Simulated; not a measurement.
**CmCl3: band edges against volume**

Wanted: the band edges of CmCl3 over a range of volumes.

Main program and level: unnamed code; DFT PBE+U, scalar-relativistic, plane waves, PAW.

In doubt: an open 5f shell, unless half filled, can sit in one of many states, so energies may not be the lowest and differences between runs may mislead.

### Step 1. Set-up

It takes space group P6_3/m (No. 176, hexagonal). The conventional cell has a = 7.374 Å, b = 7.374 Å, c = 4.185 Å, α = 90.00°, β = 90.00°, γ = 120.00°. Nearest to Cm lie 9 Cl at 2.86 to 2.91 Å. Nearest to Cl lie 3 Cm at 2.86 to 2.91 Å. Farther neighbours and most contacts between anions are not listed.

### Step 2. Run at the given cell

The cell keeps its given size, so that the results do not carry the functional's error in volume. The ions relax in it.

Contents of input.yaml:

```yaml
crystal:
  lattice:
    - [7.3743, 0.0, 0.0]
    - [-3.68715, 6.386331, 0.0]
    - [0.0, 0.0, 4.185]
  atoms:
    - { symbol: Cm, position: [0.333333, 0.666667, 0.25], spin: 7.47 }
    - { symbol: Cm, position: [0.666667, 0.333333, 0.75], spin: 7.47 }
    - { symbol: Cl, position: [0.3882, 0.3018, 0.25] }
    - { symbol: Cl, position: [0.0864, 0.3882, 0.75] }
    - { symbol: Cl, position: [0.6982, 0.0864, 0.25] }
    - { symbol: Cl, position: [0.6118, 0.6982, 0.75] }
    - { symbol: Cl, position: [0.9136, 0.6118, 0.25] }
    - { symbol: Cl, position: [0.3018, 0.9136, 0.75] }
kpoints:
  mp_grid: { grid: [6, 6, 6] }
hamiltonian:
  xc: pbe
  hubbard: { sites: [{ species: Cm, l: f, u_eff: 4.0 }] }
scf:
  occupations: { method: gaussian, width: 0.02 }
output:
  forces: true
  stress: true
  eigenvalues: true
  populations: true
magnetization:
  spin_polarized: true
relax:
  adjacent_minimum: "off"
  f_tol: 0.001
  max_steps: 60
```

On the command line:

```sh
$ dft run input.yaml --threads 4 --pin off --max-ram 9216MiB --backend cpu --events-out ev --progress --plain --runs-dir out
```

Numbers of over 12 decimals in the logs are rounded to 6 here.

What it wrote:

```text
Warning: the atoms were moved onto the symmetric positions of the space group found under crystal.symmetry.tolerance 1.0e-5 (fractional; no operation is sought that the atoms, as they stand in a round, miss by more than twice it, and no atom is moved by as much as it), and the run uses the moved positions. Before a round's move an operation carried an atom to 7.37e-6 Å from where it should land, the largest such dist [...]
Warning: output.stress: scf.convergence.dr2_threshold = 1e-9 eV (the default of a walk held to its f_tol) is looser than the 8e-10 eV advised for a printed stress (1e-10 eV for each atom of the cell: 8). What an SCF threshold leaves in a stress goes as its square root, and in the free energy as the threshold itself, and one threshold admits the most on a small cell: [figures from the program's tests cut] Every solve  [...]
Cm: projections on atomic orbitals take those of the free atom [Xe 4f14 5d10] 5f7 6s2 6p6 6d1 7s2, of charge +0.00 (hamiltonian.pseudopotentials.projection_atoms); the dataset's partial waves leave at most 1.5e-4 of an orbital's norm unspanned inside its sphere
Cl: projections on atomic orbitals take those of the free atom [Ne] 3s2 3p5, of charge +0.00 (hamiltonian.pseudopotentials.projection_atoms); the dataset's partial waves leave at most 2.1e-7 of an orbital's norm unspanned inside its sphere
Engine: dft, aarch64-unknown-linux-gnu
Pseudopotentials: kind: paw
Pseudopotential: Cm, paw, valence charge 18, recommended cutoff 420 eV (normal), Cm.paw
Pseudopotential: Cl, paw, valence charge 7, recommended cutoff 420 eV (normal), Cl.paw
Functional definition: PBE
  parameter kappa = 0.804
  parameter beta = 0.066725
  exchange = pbe_x(kappa = kappa, mu = beta*pi^2/3)
  correlation = pbe_c(beta = beta)
Crystal: 8 atoms, lattice volume = 197.091 Å³
Basis set: ecut = 420 eV, 3853 PW (Γ), exchange–correlation on 100×100×60 points (8 copies of the dense FFT grid, shifted against one another)
Bands: 56, of which v1, the nominal top of the filled ones, is band 39 counted from 1 (38 counted from 0)
Symmetry: 12 space group operations
Space group: P63/m (ITA 176), of the structure as read, at distance tolerance 5.8e-5 Å
Magnetic group: BNS 176.143 (UNI 1373), of the structure as read, at distance tolerance 5.8e-5 Å
k-points: 32 of 216
Non-local potential: Cm, projectors of the file, l = 0: 3, l = 1: 2, l = 2: 2, l = 3: 3
Non-local potential: Cl, projectors of the file, l = 0: 2, l = 1: 2, l = 2: 2
PAW form: soft (Blöchl's): semilocal exchange-correlation on the pseudo side does not see the compensation charge
PAW one-centre angular grid: Cm, 590 points (default); XC on 64 Gauss nodes
PAW one-centre angular grid: Cl, 110 points (default); XC on 64 Gauss nodes
Initial density: superposition of atomic densities (chi_scale 0.1, normalization cell, long waves kept (reshape's long-wave potential 0.17 eV rms))
Starting moments: Σ|m| = 14.94 μB on 2 of 8 sites
Initial wavefunctions: pseudopotential atomic-orbital guess
Functional: x = pbe(κ = 0.804, μ = 0.219515), c = pbe(β = 0.066725)
SCF iter   1: F=—  HF=-38889.046072 eV  |F-HF|=—  |Δ(HF+E_count)|=         —  Δρ=4.62e-2 (↑4.62e-2 ↓3.36e-2)  dr2=3.00e1  dr2_m=2.23e-1  M=14.000 μB ∫|m|=14.484 μB  β_m=0.30  ethr=3.10e-3  ⟨swp⟩=7.2  Hψ=13804  notcnv=0
Mixer restart at iter 1: flushing history
preconditioner: auto → Resta (q_TF=auto, 2.338 Å⁻¹)  ε∞=5.9  [insulator: Δε(μ)=1.112 eV  Ē_g=9.826 eV  σ=0.020 eV  W_gap=1.00  n_scr=44 (ndim 8)  ℏωp=21.8 eV  f_vac=0.077  D(μ)=0.00/eV (n_scr^D=0)  ε∞_Penn≈5.9]
spin=Collinear: Resta preconditioning applied to the charge; magnetization (m = ρ↑ − ρ↓) channel mixes plain (no charge-response kernel on spin).
SCF iter   2: F=—  HF=-38884.430278 eV  |F-HF|=—  |Δ(HF+E_count)|=    4.62e0  Δρ=2.27e-2 (↑2.27e-2 ↓1.72e-2)  dr2=8.04e0  dr2_m=8.55e-2  M=14.000 μB ∫|m|=14.304 μB  β_m=0.43  ethr=3.10e-3  ⟨swp⟩=3.0  Hψ=8206  notcnv=0  defer=261
SCF iter   3: F=—  HF=-38882.404648 eV  |F-HF|=—  |Δ(HF+E_count)|=    2.03e0  Δρ=6.15e-3 (↑5.70e-3 ↓6.15e-3)  dr2=7.47e-1  dr2_m=5.07e-3  M=14.000 μB ∫|m|=14.224 μB  β_m=0.62  ethr=3.10e-3  ⟨swp⟩=3.0  Hψ=7814  notcnv=0  defer=263
SCF iter   4: F=—  HF=-38882.266764 eV  |F-HF|=—  |Δ(HF+E_count)|=   1.38e-1  Δρ=2.69e-3 (↑2.69e-3 ↓2.68e-3)  dr2=7.94e-2  dr2_m=1.15e-4  M=14.000 μB ∫|m|=14.220 μB  β_m=0.81  ethr=9.58e-4  ⟨swp⟩=3.0  Hψ=7425  notcnv=0  defer=263
SCF iter   5: F=—  HF=-38882.292498 eV  |F-HF|=—  |Δ(HF+E_count)|=   2.57e-2  Δρ=7.52e-4 (↑5.66e-4 ↓7.52e-4)  dr2=6.85e-3  dr2_m=1.06e-4  M=14.000 μB ∫|m|=14.251 μB  β_m=0.91  ethr=1.02e-4  ⟨swp⟩=2.3  Hψ=6927  notcnv=0  defer=263
SCF iter   6: F=—  HF=-38882.295690 eV  |F-HF|=—  |Δ(HF+E_count)|=   3.19e-3  Δρ=3.31e-4 (↑3.31e-4 ↓1.95e-4)  dr2=1.01e-3  dr2_m=1.73e-5  M=14.000 μB ∫|m|=14.258 μB  β_m=0.95  ethr=8.78e-6  ⟨swp⟩=2.1  Hψ=6109  notcnv=0  defer=263
SCF iter   7: F=—  HF=-38882.296435 eV  |F-HF|=—  |Δ(HF+E_count)|=   7.45e-4  Δρ=1.13e-4 (↑1.01e-4 ↓1.13e-4)  dr2=1.68e-4  dr2_m=8.72e-6  M=14.000 μB ∫|m|=14.257 μB  β_m=0.98  ethr=1.30e-6  ⟨swp⟩=2.2  Hψ=5826  notcnv=0  defer=263
SCF iter   8: F=—  HF=-38882.296569 eV  |F-HF|=—  |Δ(HF+E_count)|=   1.35e-4  Δρ=2.74e-5 (↑2.74e-5 ↓2.21e-5)  dr2=1.06e-5  dr2_m=5.42e-8  M=14.000 μB ∫|m|=14.256 μB  β_m=0.99  ethr=2.15e-7  ⟨swp⟩=2.0  Hψ=5117  notcnv=0  defer=263
SCF iter   9: F=—  HF=-38882.296583 eV  |F-HF|=—  |Δ(HF+E_count)|=   1.36e-5  Δρ=1.07e-5 (↑1.07e-5 ↓9.24e-6)  dr2=1.14e-6  dr2_m=1.86e-8  M=14.000 μB ∫|m|=14.256 μB  β_m=0.99  ethr=1.36e-8  ⟨swp⟩=2.1  Hψ=5224  notcnv=0  defer=263
SCF iter  10: F=—  HF=-38882.296585 eV  |F-HF|=—  |Δ(HF+E_count)|=   2.05e-6  Δρ=2.26e-6 (↑2.26e-6 ↓1.39e-6)  dr2=1.97e-8  dr2_m=1.53e-9  M=14.000 μB ∫|m|=14.256 μB  β_m=1.00  ethr=1.47e-9  ⟨swp⟩=2.0  Hψ=5552  notcnv=0  defer=263
SCF iter  11: F=-38882.296585 eV  HF=-38882.296585 eV  |F-HF|=1.86e-9  |Δ(HF+E_count)|=   3.03e-8  Δρ=3.65e-7 (↑3.65e-7 ↓3.07e-7)  dr2=9.38e-10  dr2_m=2.03e-11  M=14.000 μB ∫|m|=14.256 μB  ethr=2.52e-11  ⟨swp⟩=9.7  Hψ=14404  notcnv=0
SCF 1 converged in 11 iterations: F = -38882.296585 eV  dr2 = 9.38e-10
  greatest PAW one-centre occupation: 0.994 electrons in one spin orbital (limit 2), on the Cm atom at site 1 (counted from 0), in its partial waves of l = 0
relax step   1: F+E_penalty+E_count = -38882.29658496 eV  Δ(F+E_penalty+E_count) = +0.000e0 eV  max|allowed force component| = 9.327e-2 eV/Å  Δτ_max = 0.0000 Å  (11 SCF iters, dr2 threshold 1.00e-7 eV, accepted)
Initial density: handed on by an earlier stage of this run
[...]
SCF iter   6: F=-38882.297253 eV  HF=-38882.297253 eV  |F-HF|=1.24e-7  |Δ(HF+E_count)|=   3.20e-7  Δρ=4.08e-6 (↑4.08e-6 ↓2.91e-6)  dr2=1.79e-7  dr2_m=2.50e-9  M=14.000 μB ∫|m|=14.263 μB  ethr=6.97e-10  ⟨swp⟩=8.1  Hψ=15206  notcnv=0
SCF 2 converged in 6 iterations: F = -38882.297253 eV  dr2 = 1.79e-7
relax step   2: F+E_penalty+E_count = -38882.29725327 eV  Δ(F+E_penalty+E_count) = -6.683e-4 eV  max|allowed force component| = 8.423e-2 eV/Å  Δτ_max = 0.0304 Å  (6 SCF iters, dr2 threshold 5.44e-7 eV, accepted)
SCF iter   1: F=—  HF=-38882.301536 eV  |F-HF|=—  |Δ(HF+E_count)|=         —  Δρ=3.66e-4 (↑3.66e-4 ↓3.26e-4)  dr2=1.13e-3  dr2_m=4.63e-6  M=14.000 μB ∫|m|=14.261 μB  β_m=0.30  ethr=1.42e-5  ⟨swp⟩=3.1  Hψ=7799  notcnv=0  defer=262
preconditioner: auto → Resta (q_TF=auto, 2.338 Å⁻¹)  ε∞=4.4  [insulator: Δε(μ)=4.249 eV  Ē_g=12.312 eV  σ=0.020 eV  W_gap=1.00  n_scr=44 (ndim 8)  ℏωp=22.8 eV  f_vac=0.094  D(μ)=0.00/eV (n_scr^D=0)  ε∞_Penn≈4.4]
spin=Collinear: Resta preconditioning applied to the charge; magnetization (m = ρ↑ − ρ↓) channel mixes plain (no charge-response kernel on spin).
SCF iter   2: F=—  HF=-38882.301136 eV  |F-HF|=—  |Δ(HF+E_count)|=   4.00e-4  Δρ=2.43e-4 (↑2.43e-4 ↓2.14e-4)  dr2=4.78e-4  dr2_m=2.76e-6  M=14.000 μB ∫|m|=14.261 μB  β_m=0.56  ethr=1.45e-6  ⟨swp⟩=1.4  Hψ=4628  notcnv=0  defer=262
SCF iter   3: F=—  HF=-38882.301016 eV  |F-HF|=—  |Δ(HF+E_count)|=   1.20e-4  Δρ=4.77e-5 (↑4.77e-5 ↓4.43e-5)  dr2=2.21e-5  dr2_m=1.85e-7  M=14.000 μB ∫|m|=14.260 μB  β_m=0.76  ethr=6.13e-7  ⟨swp⟩=2.0  Hψ=4970  notcnv=0  defer=262
SCF iter   4: F=—  HF=-38882.301014 eV  |F-HF|=—  |Δ(HF+E_count)|=   1.42e-6  Δρ=1.27e-5 (↑1.27e-5 ↓1.25e-5)  dr2=2.02e-6  dr2_m=1.16e-9  M=14.000 μB ∫|m|=14.260 μB  β_m=0.88  ethr=2.84e-8  ⟨swp⟩=2.0  Hψ=5282  notcnv=0  defer=262
SCF iter   5: F=-38882.301014 eV  HF=-38882.301014 eV  |F-HF|=7.22e-8  |Δ(HF+E_count)|=   1.22e-7  Δρ=3.45e-6 (↑3.45e-6 ↓3.25e-6)  dr2=1.99e-7  dr2_m=1.16e-9  M=14.000 μB ∫|m|=14.260 μB  ethr=5.69e-10  ⟨swp⟩=8.4  Hψ=14734  notcnv=0
SCF 3 converged in 5 iterations: F = -38882.301014 eV  dr2 = 1.99e-7
relax step   3: F+E_penalty+E_count = -38882.30101431 eV  Δ(F+E_penalty+E_count) = -3.761e-3 eV  max|allowed force component| = 5.419e-4 eV/Å  Δτ_max = 0.0146 Å  (5 SCF iters, dr2 threshold 4.43e-7 eV, accepted)
iter 1 solved again at ethr=2.55e-10 eV; its pass at ethr=3.10e-3 eV (dr2=1.99e-7 eV) is discarded
SCF iter   1: F=—  HF=-38882.301014 eV  |F-HF|=—  |Δ(HF+E_count)|=         —  Δρ=3.44e-6 (↑3.44e-6 ↓3.24e-6)  dr2=1.99e-7  dr2_m=1.07e-9  M=14.000 μB ∫|m|=14.260 μB  β_m=0.30  ethr=2.55e-10  ⟨swp⟩=1.0  Hψ=8832  notcnv=0
preconditioner: auto → Resta (q_TF=auto, 2.338 Å⁻¹)  ε∞=4.4  [insulator: Δε(μ)=4.249 eV  Ē_g=12.312 eV  σ=0.020 eV  W_gap=1.00  n_scr=44 (ndim 8)  ℏωp=22.8 eV  f_vac=0.093  D(μ)=0.00/eV (n_scr^D=0)  ε∞_Penn≈4.4]
spin=Collinear: Resta preconditioning applied to the charge; magnetization (m = ρ↑ − ρ↓) channel mixes plain (no charge-response kernel on spin).
SCF iter   2: F=—  HF=-38882.301014 eV  |F-HF|=—  |Δ(HF+E_count)|=   2.90e-8  Δρ=2.71e-6 (↑2.71e-6 ↓2.57e-6)  dr2=1.37e-7  dr2_m=5.21e-10  M=14.000 μB ∫|m|=14.260 μB  β_m=0.65  ethr=2.55e-10  ⟨swp⟩=1.0  Hψ=3584  notcnv=0
SCF iter   3: F=—  HF=-38882.301014 eV  |F-HF|=—  |Δ(HF+E_count)|=   8.04e-8  Δρ=5.19e-7 (↑5.15e-7 ↓5.19e-7)  dr2=4.98e-9  dr2_m=2.37e-11  M=14.000 μB ∫|m|=14.260 μB  β_m=0.78  ethr=1.76e-10  ⟨swp⟩=2.0  Hψ=4748  notcnv=0
SCF iter   4: F=-38882.301014 eV  HF=-38882.301014 eV  |F-HF|=1.09e-10  |Δ(HF+E_count)|=   3.54e-9  Δρ=1.73e-7 (↑1.71e-7 ↓1.73e-7)  dr2=1.68e-10  dr2_m=4.15e-12  M=14.000 μB ∫|m|=14.260 μB  ethr=1.28e-12  ⟨swp⟩=3.8  Hψ=12937  notcnv=0
SCF 4 converged in 4 iterations: F = -38882.301014 eV  dr2 = 1.68e-10
relax step   4: F+E_penalty+E_count = -38882.30101435 eV  Δ(F+E_penalty+E_count) = -4.045e-8 eV  max|allowed force component| = 5.293e-4 eV/Å  Δτ_max = 0.0000 Å  (4 SCF iters, accepted)
SCF converged after 4 iterations
Magnetization: 14.0000 μB (46.0000 up, 32.0000 down)
Absolute magnetization: 14.2598 μB (∫|ρ↑−ρ↓|, with the PAW one-centre terms)
Spin contamination: 0.0253 ħ² per cell (⟨S²⟩ above its minimum at these occupations)
Per-site moments (μB) at R_I (Å): [(6.793535, 1.182641), (6.793535, 1.182641), (-0.015958, 1.182641), (-0.015958, 1.182641), (-0.015958, 1.182641), (-0.015958, 1.182641), (-0.015958, 1.182641), (-0.015958, 1.182641)]
Free energy (F): -38882.301014 eV
Harris-Foulkes:  -38882.301014 eV  (|F-HF|=1.09e-10)
Internal energy: -38882.301014 eV  (E = F + TS)
E sigma→0 (E₀):  -38882.301014 eV
Fermi energy:    7.693180 eV
--- Per-component energies (eV) ---
  E_band       = -250.706148
  E_kinetic    = 1677.644179
  E_local      = -6487.990653  (includes V_loc(G=0)·N_el)
  E_nonlocal   = 1740.542535
  E_hartree    = 2453.185140
  E_xc         = -995.621417
  E_vxc        = -1117.739634  (∫ρ·V_xc dr)
  E_hubbard    = 0.388957  (on-site DFT+U / exact-exchange correction)
  E_vhub       = -27.559969  (the Hubbard potential's part of the band-sum identity)
  E_paw        = -31771.106240  (= ΣΔE_a)
  E_vpaw       = -941.973234  (= ΣTr[D̂ρ^β])
  E_aug_tail   = 0.000545  (compensation charges beyond the density's cutoff)
  E_ewald      = -5499.344061
  E_smearing   = -0.000000  (= −TS)
  E_closure    = 0.000000  (closes the sum)
  Σ components = -38882.301014   (vs F -38882.301014, Δ=0.00e0)
--- Forces (eV/Å), atoms counted from 1 ---
  atom   1  Cm    -0.00000000     0.00000000     0.00000000
  atom   2  Cm     0.00000000    -0.00000000    -0.00000000
  atom   3  Cl    -0.00004642     0.00052927    -0.00000000
  atom   4  Cl    -0.00048157     0.00022444     0.00000000
  atom   5  Cl    -0.00043515    -0.00030483     0.00000000
  atom   6  Cl     0.00004642    -0.00052927     0.00000000
  atom   7  Cl     0.00048157    -0.00022444    -0.00000000
  atom   8  Cl     0.00043515     0.00030483    -0.00000000
  max |Σ_I F_I| component: 2.44e-18 eV/Å
--- Stress (GPa, compression-positive) ---
        1.891924       0.000000       0.000000
       -0.000000       1.891924       0.000000
        0.000000       0.000000       2.103185
  P = ⅓ Tr σ = 1.9623 GPa (19.623 kbar)
--- Band table (eV; the first three rows and the last of 64) ---
  k-point 0 ↑: bands = [... 35 lower, 4.1685, 4.1685, 4.2221, 4.2221, 4.2764, 4.8145, 4.8145, 5.0477, ... 13 higher]
  k-point 1 ↑: bands = [... 35 lower, 3.9723, 3.9723, 4.1504, 4.6925, 4.6925, 4.8735, 4.8735, 5.0201, ... 13 higher]
  k-point 2 ↑: bands = [... 35 lower, 3.8824, 3.9722, 3.9722, 4.7592, 4.7592, 4.7613, 4.8700, 4.9215, ... 13 higher]
  k-point 31 ↓: bands = [... 35 lower, 10.0671, 10.0890, 10.0890, 10.1369, 10.1369, 10.1418, 10.1418, 10.1993, ... 13 higher]
Occupation matrices written to <dir>
--- Relaxed structure (4 steps of the walk, 4 accepted, 0 SCFs on fresh bases) ---
  F+E_penalty+E_count = -38882.30101435 eV   max|allowed force component| = 5.293e-4 eV/Å
  atoms:
    - { symbol: Cm, position: [0.333333, 0.666667, 0.250000] }
    - { symbol: Cm, position: [0.666667, 0.333333, 0.750000] }
    - { symbol: Cl, position: [0.385811, 0.300029, 0.250000] }
    - { symbol: Cl, position: [0.085782, 0.385811, 0.750000] }
    - { symbol: Cl, position: [0.699971, 0.085782, 0.250000] }
    - { symbol: Cl, position: [0.614189, 0.699971, 0.750000] }
    - { symbol: Cl, position: [0.914218, 0.614189, 0.250000] }
    - { symbol: Cl, position: [0.300029, 0.914218, 0.750000] }
--- Löwdin populations: 8 sites ---
  site symbol       q [e]    m [muB]
     0     Cm     17.2794     7.0541
     1     Cm     17.2794     7.0541
     2     Cl      7.2064    -0.0219
     3     Cl      7.2064    -0.0219
     4     Cl      7.2064    -0.0219
     5     Cl      7.2064    -0.0219
     6     Cl      7.2064    -0.0219
     7     Cl      7.2064    -0.0219
  spilling = 0.002600 (of n_electrons = 78.000000)
```

Wall time 39 s (4 threads of Arm Neoverse V2, shared host); peak memory 1.1 GiB.

Step by step:

| step | energy less that of the first step (eV) | largest force component (eV/Å) |
| --- | --- | --- |
| 1 | 0.0000 | 0.0933 |
| 2 | -0.0007 | 0.0842 |
| 3 | -0.0044 | 0.0005 |
| 4 | -0.0044 | 0.0005 |

The run keeps the 12 symmetry operations that it works with, so distortions that break them were not tested.

The atoms that moved most (Å):

| atom | dx | dy | dz | length |
| --- | --- | --- | --- | --- |
| Cl7 | -0.004 | 0.015 | 0.000 | 0.016 |
| Cl8 | -0.015 | 0.004 | 0.000 | 0.016 |
| Cl6 | 0.011 | 0.011 | 0.000 | 0.016 |
| Cl5 | 0.015 | -0.004 | 0.000 | 0.016 |
| Cl4 | 0.004 | -0.015 | 0.000 | 0.016 |
| Cl3 | -0.011 | -0.011 | 0.000 | 0.016 |

This step gave:

```yaml
free_energy: -38882.3010 eV
magnetization: 14.00 μB
absolute_magnetization: 14.26 μB
site_moments: 6.794, 6.794, -0.01596, -0.01596, -0.01596, -0.01596, -0.01596, -0.01596 μB
pressure: 1.962 GPa
energy_per_atom: -4860.2876 eV
volume_per_atom: 24.64 Å³/atom
gap_by_spin: 4.249, 4.358 eV
vbm_k: 0, -0.5, 0
cbm_k: 0, 0, 0
gap_on_the_ground_state_mesh: 4.249 eV
direct_gap_on_the_ground_state_mesh: 4.280 eV
```

Site moment by atom:

| atom | site moment (μB) |
| --- | --- |
| Cm1 | 6.79 |
| Cm2 | 6.79 |
| Cl3 | -0.02 |
| Cl4 | -0.02 |
| Cl5 | -0.02 |
| Cl6 | -0.02 |
| Cl7 | -0.02 |
| Cl8 | -0.02 |

The relaxation ends 0.6 meV an atom lower, with a largest force component of 5.3e-4 eV/Å.

[end of part 1 of 4]

[Launcher and loader lines and one remark on files are left out of these logs.]

[Logs are printed without paths, hosts, clocks, repeated set-up lines and the standing remarks that a program may print on its own settings, such as how far it seeks lower states.]

[Hosts, paths, dates, database ids (printed as entryN), source tags and the programs' standing remarks are cut or masked in the printed files.]
